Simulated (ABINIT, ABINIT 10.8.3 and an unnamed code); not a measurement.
**Excitons of BaS (Fm-3m): kernels and approximations**

Aim: the absorption spectrum of BaS (Fm-3m) with electron-hole interaction, and what each part of the kernel does.

Calculated with ABINIT 10.8.3 and the unnamed code; PBE and many-body steps on it, plane waves.

## 1. Set-up

Symmetry: Fm-3m, No. 225, cubic system. Conventional cell: a = 6.387 Å, b = 6.387 Å, c = 6.387 Å, α = 90.00°, β = 90.00°, γ = 90.00°. Nearest to Ba lie 6 S at 3.19 Å. S has 6 Ba at 3.19 Å nearest. Farther neighbours and most contacts between anions are not listed.

The cell and positions come from the Crystallography Open Database and are kept as given unless a step says otherwise. Spin-orbit coupling is left out unless a step names it.

## 2. Empty states on the mesh, 4×4×4 mesh, 373 bands

This step: ABINIT 10.8.3; DFT, PBE, plane waves, norm-conserving pseudopotentials.

The sums over transitions need many empty states on a uniform mesh; this step solves for them.

File run.abi:

```
acell 3*1.0 Angstrom
rprim 
  -0.000000000000 3.193750000000 3.193750000000
  3.193750000000 -0.000000000000 3.193750000000
  3.193750000000 3.193750000000 -0.000000000000
ntypat 2
znucl 56 16
natom 2
typat 1 2
xred 
  0.000000000000 0.000000000000 0.000000000000
  0.500000000000 0.500000000000 0.500000000000
pp_dirpath "pseudos"
pseudos "Ba.upf, S.upf"
ecut 20
ngkpt 4 4 4
nshiftk 1
shiftk 0 0 0
kptopt 1
chksymbreak 0
irdden 1
istwfk *1
nband 373
prtvol 0
optdriver 6
gwr_task "HDIAGO"
paral_kgb 0
occopt 1
indata_prefix "in"
outdata_prefix "out"
tmpdata_prefix "tmp"
```

Launch:

```console
> OMP_NUM_THREADS=1 mpirun -n 8 abinit run.abi > log
```

The log of the run:

```text
.Version 10.8.3 of ABINIT. v10.8.2 released Aug 2026.

 Symmetries : space group Fm -3 m (#225); Bravais cF (face-center cubic)
[... echo of the input left out ...]
== DATASET  1 ==================================================================
-   mpi_nproc: 8, omp_nthreads: 1 (-1 if OMP is not activated)

--- !DatasetInfo
iteration_state: {dtset: 1, }
dimensions: {natom: 2, nkpt: 8, mband: 373, nsppol: 1, nspinor: 1, nspden: 1, mpw: 1893, }
cutoff_energies: {ecut:  20.0, pawecutdg:  -1.0, }
[...]
Indirect band gap semiconductor
 Fundamental gap:     2.146 (eV)
   VBM:     3.680 (eV) at k: [ 0.0000E+00,  0.0000E+00,  0.0000E+00]
   CBM:     5.827 (eV) at k: [ 5.0000E-01,  5.0000E-01,  0.0000E+00]
 Direct gap:         2.272 (eV) at k: [ 5.0000E-01,  5.0000E-01,  0.0000E+00]

== END DATASET(S) ==============================================================
================================================================================

 -outvars: echo values of variables after computation  --------
           etotal      0.0000000000E+00
            nband         373
             nkpt           8
          spgroup         225
 [... the other variables as echoed above ...]

 Calculation completed.
```

Elapsed: 3.8 s, on 8 MPI ranks of AMD EPYC 9R45, shared host; peak memory 2.1 GiB; 29 s of CPU time.

Numbers from this step:

* gap: 2.146 eV
* k of the valence top: 0, 0, 0
* k of the conduction bottom: 0.5, 0.5, 0
* least direct gap: 2.272 eV
* k points computed: 8
* lowest point of the top converged band, above the valence top: 168.0092 eV

On this mesh the gap is 2.146 eV.

The density comes from a self-consistent run that is not shown.

## 3. Screening, 4×4×4 mesh, 365 bands, screening to 239.5 eV

The RPA dielectric matrix is built and inverted for each q.

This step: RPA screening on PBE, plane waves, norm-conserving pseudopotentials.

Changes to run.abi since step 2:

```diff
@@ -20,10 +20,11 @@
 chksymbreak 0
-irdden 1
 istwfk *1
-nband 373
-prtvol 0
-optdriver 6
-gwr_task "HDIAGO"
-paral_kgb 0
 occopt 1
+irdwfk 1
+optdriver 3
+nband 365
+ecuteps 8.8
+inclvkb 2
+awtr 1
+symchi 1
 indata_prefix "in"
```

The log of the run:

```text
.Version 10.8.3 of ABINIT. v10.8.2 released Aug 2026.

 Symmetries : space group Fm -3 m (#225); Bravais cF (face-center cubic)
[... echo of the input left out ...]
== DATASET  1 ==================================================================
-   mpi_nproc: 8, omp_nthreads: 1 (-1 if OMP is not activated)

--- !DatasetInfo
iteration_state: {dtset: 1, }
dimensions: {natom: 2, nkpt: 8, mband: 365, nsppol: 1, nspinor: 1, nspden: 1, mpw: 1893, }
cutoff_energies: {ecut:  20.0, pawecutdg:  -1.0, }
[...]
--------------------------------------------------------------------------------
[... chi0 elements left out ...]
 For q-point:  0.000010 0.000020 0.000030
  dielectric constant =   4.7383
  dielectric constant without local fields =   5.5895

  Average fulfillment of the sum rule on Im[epsilon] for q-point    1 :     97.73  [%]
[... wings left out ...]
  q-point number  2        q = ( 0.250000, 0.000000, 0.000000) [r.l.u.]
--------------------------------------------------------------------------------
[... chi0 elements left out ...]
  Average fulfillment of the sum rule on Im[epsilon] for q-point    2 :    101.17  [%]

 [... 6 further q-points ...]
```

Elapsed: 23 s, on 8 MPI ranks; peak memory 2.4 GiB; 3 min of CPU time.

This step gave:

```yaml
eps_infinity_with_local_fields_on_this_mesh_along_the_program_s_q_direction: 4.738
the_same_without_local_fields: 5.590
plasma_frequency: 18.40 eV
plane_waves_in_the_screening_matrix: 537
```

Local fields lower ε∞ by 15 %.

## 4. Self-energy, 4×4×4 mesh, 365 bands, screening to 239.5 eV

The self-energy is evaluated for the states that the input lists, and the levels follow from it, in one-shot runs by the linearised quasiparticle equation.

This step: G0W0 on PBE, plane waves, norm-conserving pseudopotentials.

Changes to run.abi since step 3:

```diff
@@ -23,8 +23,17 @@
 irdwfk 1
-optdriver 3
+optdriver 4
 nband 365
+gwcalctyp 0
+ecutsigx 20
+symsigma 1
+nkptgw 2
+kptgw 
+  0.0000000000 0.0000000000 0.0000000000
+  0.5000000000 0.5000000000 0.0000000000
+bdgw 
+  6 12
+  7 10
 ecuteps 8.8
-inclvkb 2
-awtr 1
-symchi 1
+irdscr 1
+ppmodel 1
 indata_prefix "in"
```

The log of the run:

```text
.Version 10.8.3 of ABINIT. v10.8.2 released Aug 2026.

 Symmetries : space group Fm -3 m (#225); Bravais cF (face-center cubic)
[... echo of the input left out ...]
== DATASET  1 ==================================================================
-   mpi_nproc: 8, omp_nthreads: 1 (-1 if OMP is not activated)

--- !DatasetInfo
iteration_state: {dtset: 1, }
dimensions: {natom: 2, nkpt: 8, mband: 365, nsppol: 1, nspinor: 1, nspden: 1, mpw: 1893, }
cutoff_energies: {ecut:  20.0, pawecutdg:  -1.0, }
[...]
Band     E0 <VxcDFT>   SigX SigC(E0)      Z dSigC/dE  Sig(E)    E-E0       E
[...]
9   5.827  -7.957  -4.168  -3.494   0.824  -0.214  -7.714   0.243   6.070
       10   9.648 -10.954  -6.025  -4.096   0.817  -0.225 -10.273   0.681  10.329

== END DATASET(S) ==============================================================
================================================================================

 -outvars: echo values of variables after computation  --------
           etotal      0.0000000000E+00
            nband         365
             nkpt           8
          spgroup         225
 [... the other variables as echoed above ...]

 Calculation completed.
```

The job ended after 40 s (8 MPI ranks; peak memory 3.2 GiB).

Numbers from this step:

- G0W0 gap on the points computed: 3.588 eV
- starting gap on the mesh: 2.146 eV
- k of the valence top: 0, 0, 0
- k of the conduction bottom: 0.5, 0.5, 0
- least direct G0W0 gap on the computed points: 3.725 eV

The gap on the mesh goes from 2.15 eV to 3.59 eV, a correction of +1.44 eV.

The gap opens by 1.442 eV; the next steps shift the empty bands rigidly by 1.442 eV.

## 5. Excitons

Optical absorption needs the electron-hole interaction, solved here in a basis of vertical transitions on the mesh.

This step: Bethe-Salpeter equation on PBE with a scissors shift, plane waves, norm-conserving pseudopotentials.

Changes to run.abi since step 4:

```diff
@@ -23,17 +23,17 @@
 irdwfk 1
-optdriver 4
-nband 365
-gwcalctyp 0
-ecutsigx 20
-symsigma 1
-nkptgw 2
-kptgw 
-  0.0000000000 0.0000000000 0.0000000000
-  0.5000000000 0.5000000000 0.0000000000
-bdgw 
-  6 12
-  7 10
-ecuteps 8.8
+optdriver 99
+bs_calctype 1
+mbpt_sciss 1.442 eV
+bs_loband 6
+nband 14
+bs_exchange_term 1
+bs_coulomb_term 11
+bs_coupling 0
+bs_algorithm 1
+bs_freq_mesh 0 10 0.1 eV
+zcut 0.15 eV
+ecuteps 4
+ecutwfn 12
+inclvkb 2
 irdscr 1
-ppmodel 1
 indata_prefix "in"
```

The log of the run:

```text
.Version 10.8.3 of ABINIT. v10.8.2 released Aug 2026.

 Symmetries : space group Fm -3 m (#225); Bravais cF (face-center cubic)
[... echo of the input left out ...]
== DATASET  1 ==================================================================
-   mpi_nproc: 8, omp_nthreads: 1 (-1 if OMP is not activated)

--- !DatasetInfo
iteration_state: {dtset: 1, }
dimensions: {natom: 2, nkpt: 8, mband: 14, nsppol: 1, nspinor: 1, nspden: 1, mpw: 893, }
cutoff_energies: {ecut:  12.0, pawecutdg:  -1.0, }
electrons: {nelect:   1.60000000E+01, charge:   0.00000000E+00, occopt:   1.00000000E+00, tsmear:   1.00000000E-02, }

 Exciton: Calculation of dielectric properties by solving the Bethe-Salpeter equation
 in frequency domain and reciprocal space on a transitions basis set.
 Based on a program developed by L. Reining, V. Olevano, F. Sottile,
 S. Albrecht, and G. Onida. Incorporated in ABINIT by M. Giantomassi.

.Using double precision arithmetic ; gwpc =  8

[... cell and pseudopotentials left out ...]
--------------------------------------------------------------------------------

 ==== K-mesh for the wavefunctions ====
 Number of points in the irreducible wedge :     8
[... list of points left out ...]
 Together with 48 symmetry operations and time-reversal symmetry
 yields    64 points in the full Brillouin Zone.

 ==== Q-mesh for the screening function ====
 Number of points in the irreducible wedge :     8
[... list of points left out ...]
 Together with 48 symmetry operations and time-reversal symmetry
 yields    64 points in the full Brillouin Zone.

 vcoul_init : cutoff-mode = AUXILIARY_FUNCTION
 q-points for optical limit:   1
     1)      0.000010    0.000020    0.000030
 setmesh: FFT mesh size selected  =    24x   24x   24
          total number of points  =        13824

 ==== Fundamental parameters for the solution of the Bethe-Salpeter equation: ====
 Algorithm: Direct diagonalization.
 Dimension of the v, W matrices,  npweps  = 169
 Cutoff for the wavefunctions,    npwwfn  = 893
 Number of k-points in the IBZ,   nkibz   = 8
 Highest empty band included,     nband   = 14
 === Spin UP ===
 Number of resonant transitions          1152
 Lowest occupied state                   6
 Highest occupied state                  8
 Lowest unoccupied state                 9
 Highest unoccupied state                14
 Minimum frequency [eV]           Emin    =   0.00
 Maximum frequency [eV]           Emax    =  10.00
 Frequency step [eV]              dE      =   0.10
 Lorentzian broadening [eV]       eta     =   0.15
 RPA L0 with KS energies and KS wavefunctions
 Scissors operator energy [eV] =          1.44
 Local fields effects (v term) included
 Excitonic effects (W term) included
 Full W_GG' included
 W is read from an external SCR file
 Resonant-only calculation (Hermitian case)

 Calculating epsilon_Macro(q-->0,w), along the following directions:
 q = (  1.109147  0.000000  0.000000) [r.l.u.]
 q = (  0.000000  1.109147  0.000000) [r.l.u.]
 q = (  0.000000  0.000000  1.109147) [r.l.u.]
 q = (  0.000000  0.960550  0.960550) [r.l.u.]
 q = (  0.960550  0.000000  0.960550) [r.l.u.]
 q = (  0.960550  0.960550  0.000000) [r.l.u.]
 Number of electrons calculated from density =   15.9975; Expected =   16.0000
 average of density, n =  0.036385
 r_s =    1.8721
 omega_plasma =   18.4000 [eV]

. Writing resonant excitonic Hamiltonian on file out_BSR; file size=   0.01 [Gb].
 Direct diagonalization of the resonant excitonic Hamiltonian, Matrix size= 1152
. Using LAPACK sequential version.
 Excitonic eigenvalues in eV up to n=   32
   3.17764   3.18117   3.18209   3.19148   3.20284   3.20321   3.55563   3.55748
   3.57273   3.86703   3.86781   3.87355   3.89579   3.89621   3.89899   3.92012
   3.92018   3.92047   3.93618   3.93624   3.93635   4.53243   4.53271   4.53272
   4.76006   4.76284   4.79111   4.80075   4.80405   4.80432   4.82780   4.82795

 First excitonic eigenvalue=    3.18 [eV]
 Last  excitonic eigenvalue=   12.31 [eV]

 GW  direct gap       3.71  0.00 [eV]
 EXC direct gap       3.18  0.00 [eV]
 EXC binding energy   0.54  0.00 [eV]

 Excitonic eigenvalues up to the GW energy gap [eV]
  1 (  3.18  0.00)
  2 (  3.18  0.00)
  3 (  3.18  0.00)
  4 (  3.19  0.00)
  5 (  3.20  0.00)
  6 (  3.20  0.00)
  7 (  3.56  0.00)
  8 (  3.56  0.00)
  9 (  3.57  0.00)

 Macroscopic dielectric function:
 omega [eV] <KS_RPA_nlf>  <GW_RPA_nlf>  <BSE>
   0.0000   4.8209   0.0000   3.9420   0.0000   4.3310   0.0000
   0.1000   4.8230   0.0063   3.9428   0.0023   4.3322   0.0036
   0.2000   4.8293   0.0128   3.9451   0.0047   4.3358   0.0072
   0.3000   4.8399   0.0193   3.9490   0.0070   4.3418   0.0109
   0.4000   4.8549   0.0262   3.9545   0.0094   4.3503   0.0146
   0.5000   4.8745   0.0333   3.9615   0.0118   4.3612   0.0185
   0.6000   4.8989   0.0410   3.9702   0.0143   4.3748   0.0224
   0.7000   4.9286   0.0492   3.9805   0.0169   4.3910   0.0265
   0.8000   4.9640   0.0583   3.9926   0.0195   4.4100   0.0308
   0.9000   5.0055   0.0684   4.0064   0.0222   4.4320   0.0354

 Writing KS-RPA macroscopic dielectric function without local fields to file: out_RPA_NLF_MDF
 Writing GW-RPA macroscopic dielectric function without local fields to file: out_GW_NLF_MDF
 Writing EXC Macroscopic dielectric function to file: out_EXC_MDF

== END DATASET(S) ==============================================================
================================================================================

 -outvars: echo values of variables after computation  --------
           etotal      0.0000000000E+00
            nband          14
             nkpt           8
          spgroup         225
 [... the other variables as echoed above ...]

 Calculation completed.
```

The job ended after 15 s (8 MPI ranks; peak memory 0.77 GiB).

Numbers from this step:

```yaml
direct_gap_of_the_transition_levels: 3.714 eV
transitions_in_the_window: 1152
first_strong_exciton_over_a_fiftieth_of_the_strongest_listed: 3.181 eV
lowest_state: 3.178 eV
binding_of_the_lowest_state_below_the_direct_gap: 0.5365 eV
coulomb_term_of_one_mesh_cell: 0.5362 eV
```

The binding is 1.0 times the screened Coulomb term of one mesh cell (0.54 eV), so it is not shown settled.

The lowest state lies at 3.178 eV, 0.536 eV under the direct gap.

Lines within 3 meV are set at the lowest of them, and the highest group, which the list may cut short, is left out. Lines of the exciton spectrum (strongest = 100):

| position (eV) | lines merged | oscillator strength, relative |
| --- | --- | --- |
| 3.178 | 1 | 0.1 |
| 3.181 | 2 | 12 |
| 3.192 | 1 | 33 |
| 3.203 | 2 | 43 |
| 3.556 | 2 | 0.0 |
| 3.573 | 1 | 0.0 |
| 3.867 | 2 | 3.0 |
| 3.873 | 1 | 0.0 |
| 3.896 | 3 | 100 |

Mean over the three Cartesian directions of q; broadening 0.15 eV; transition window only. Limits: finite bands, cutoff and mesh; no spin-orbit coupling; exciton not shown settled in the k mesh. The ε₂ by photon energy; read off at these points:

| photon energy (eV) | BSE | no electron-hole interaction | Kohn-Sham, no shift |
| --- | --- | --- | --- |
| 0.00 | 0 | 0 | 0 |
| 0.30 | 0.0109 | 0.007 | 0.0193 |
| 0.70 | 0.0265 | 0.0169 | 0.0492 |
| 1.00 | 0.0402 | 0.0251 | 0.0798 |
| 1.40 | 0.0635 | 0.038 | 0.151 |
| 1.70 | 0.088 | 0.0502 | 0.279 |
| 2.10 | 0.142 | 0.0726 | 1.34 |
| 2.40 | 0.222 | 0.0979 | 1.88 |
| 2.80 | 0.583 | 0.159 | 1.69 |
| 3.10 | 2.58 | 0.269 | 2.60 |
| 3.40 | 1.66 | 0.661 | 1.42 |
| 3.80 | 3.23 | 2.33 | 2.80 |
| 3.90 | 4.35 | 1.45 | 3.67 |
| 4.10 | 2.12 | 1.11 | 5.91 |
| 4.50 | 4.32 | 3.18 | 2.70 |
| 4.80 | 4.00 | 1.35 | 7.37 |
| 5.00 | 5.60 | 2.35 | 5.54 |
| 5.20 | 3.31 | 2.67 | 4.27 |
| 5.50 | 6.04 | 5.87 | 7.70 |
| 5.70 | 11.0 | 3.29 | 5.87 |
| 5.90 | 4.81 | 2.50 | 6.04 |
| 6.20 | 4.84 | 6.65 | 6.10 |
| 6.40 | 9.38 | 6.55 | 5.34 |
| 6.60 | 6.54 | 4.05 | 6.39 |
| 6.90 | 4.37 | 8.10 | 5.66 |
| 7.20 | 4.49 | 6.44 | 4.35 |
| 7.60 | 4.67 | 6.50 | 6.30 |
| 7.90 | 3.87 | 5.64 | 4.71 |
| 8.30 | 5.12 | 6.06 | 2.37 |
| 8.40 | 5.28 | 5.51 | 1.74 |
| 8.60 | 4.67 | 4.42 | 1.65 |
| 9.00 | 3.21 | 6.29 | 2.07 |
| 9.30 | 1.59 | 5.12 | 1.94 |
| 9.70 | 1.48 | 2.71 | 1.45 |
| 10.00 | 1.99 | 1.54 | 0.964 |

## 6. Triplet (no exchange term)

Changes to run.abi since step 5:

```diff
@@ -28,3 +28,3 @@
 nband 14
-bs_exchange_term 1
+bs_exchange_term 0
 bs_coulomb_term 11
@@ -32,3 +32,3 @@
 bs_algorithm 1
-bs_freq_mesh 0 10 0.1 eV
+bs_freq_mesh 0 8 0.05 eV
 zcut 0.15 eV
```

The log of the run:

```text
.Version 10.8.3 of ABINIT. v10.8.2 released Aug 2026.

 Symmetries : space group Fm -3 m (#225); Bravais cF (face-center cubic)
[... echo of the input left out ...]
== DATASET  1 ==================================================================
-   mpi_nproc: 8, omp_nthreads: 1 (-1 if OMP is not activated)

--- !DatasetInfo
iteration_state: {dtset: 1, }
dimensions: {natom: 2, nkpt: 8, mband: 14, nsppol: 1, nspinor: 1, nspden: 1, mpw: 893, }
cutoff_energies: {ecut:  12.0, pawecutdg:  -1.0, }
electrons: {nelect:   1.60000000E+01, charge:   0.00000000E+00, occopt:   1.00000000E+00, tsmear:   1.00000000E-02, }

 Exciton: Calculation of dielectric properties by solving the Bethe-Salpeter equation
 in frequency domain and reciprocal space on a transitions basis set.
 Based on a program developed by L. Reining, V. Olevano, F. Sottile,
 S. Albrecht, and G. Onida. Incorporated in ABINIT by M. Giantomassi.

.Using double precision arithmetic ; gwpc =  8

[... cell and pseudopotentials left out ...]
--------------------------------------------------------------------------------

 ==== K-mesh for the wavefunctions ====
 Number of points in the irreducible wedge :     8
[... list of points left out ...]
 Together with 48 symmetry operations and time-reversal symmetry
 yields    64 points in the full Brillouin Zone.

 ==== Q-mesh for the screening function ====
 Number of points in the irreducible wedge :     8
[... list of points left out ...]
 Together with 48 symmetry operations and time-reversal symmetry
 yields    64 points in the full Brillouin Zone.

 vcoul_init : cutoff-mode = AUXILIARY_FUNCTION
 q-points for optical limit:   1
     1)      0.000010    0.000020    0.000030
 setmesh: FFT mesh size selected  =    24x   24x   24
[...]
average of density, n =  0.036385
 r_s =    1.8721
 omega_plasma =   18.4000 [eV]

. Writing resonant excitonic Hamiltonian on file out_BSR; file size=   0.01 [Gb].
 Direct diagonalization of the resonant excitonic Hamiltonian, Matrix size= 1152
. Using LAPACK sequential version.
 Excitonic eigenvalues in eV up to n=   32
   3.15617   3.16246   3.16409   3.17073   3.18836   3.18879   3.53939   3.55585
   3.56615   3.83680   3.83759   3.84801   3.85765   3.85880   3.86192   3.91819
   3.91827   3.91850   3.93617   3.93622   3.93633   4.51195   4.51249   4.51249
   4.73383   4.75959   4.76235   4.77792   4.77952   4.78435   4.78497   4.78934

 First excitonic eigenvalue=    3.16 [eV]
 Last  excitonic eigenvalue=   11.67 [eV]

 GW  direct gap       3.71  0.00 [eV]
 EXC direct gap       3.16  0.00 [eV]
 EXC binding energy   0.56  0.00 [eV]

 Excitonic eigenvalues up to the GW energy gap [eV]
  1 (  3.16  0.00)
  2 (  3.16  0.00)
  3 (  3.16  0.00)
[...]
8 (  3.56  0.00)
  9 (  3.57  0.00)

 Macroscopic dielectric function:
 omega [eV] <KS_RPA_nlf>  <GW_RPA_nlf>  <BSE>
   0.0000   4.8209   0.0000   3.9420   0.0000   4.6586   0.0000
   0.0500   4.8214   0.0032   3.9422   0.0012   4.6590   0.0023
   0.1000   4.8230   0.0063   3.9428   0.0023   4.6601   0.0046
[...]
0.4000   4.8549   0.0262   3.9545   0.0094   4.6832   0.0188
   0.4500   4.8641   0.0297   3.9578   0.0106   4.6899   0.0212

 Writing KS-RPA macroscopic dielectric function without local fields to file: out_RPA_NLF_MDF
 Writing GW-RPA macroscopic dielectric function without local fields to file: out_GW_NLF_MDF
 Writing EXC Macroscopic dielectric function to file: out_EXC_MDF

== END DATASET(S) ==============================================================
================================================================================

 -outvars: echo values of variables after computation  --------
           etotal      0.0000000000E+00
            nband          14
             nkpt           8
          spgroup         225
 [... the other variables as echoed above ...]

 Calculation completed.
```

Wall time 15 s (8 MPI ranks); peak memory 0.78 GiB.

The lowest triplet lies at 3.156 eV; without spin-orbit coupling triplets are dark, so no spectrum is read.

(Part 1 of 3 ends here.)

[Paths, hosts, dates, memory and timing lines, banners, echoed tables and standing remarks are left out of the program output.]

[Logs are printed without paths, hosts, clocks, repeated set-up lines and the standing remarks that a program may print on its own settings, such as how far it seeks lower states.]

[Runs of the session that timed out or met a known fault of the program may be left out.]

[Hosts, paths, dates, database ids (printed as entryN), source tags and the programs' standing remarks are cut or masked in the printed files.]

[G0W0 gaps are taken among the corrected bands and points alone; a level outside them can change the order at an edge.]

[Where the unnamed code stands beside ABINIT at settings called matched, ABINIT's density can come from a denser mesh and the files from another edition; pairs whose starting gaps differed by over 0.03 eV were left out, so agreement reads better than it is.]
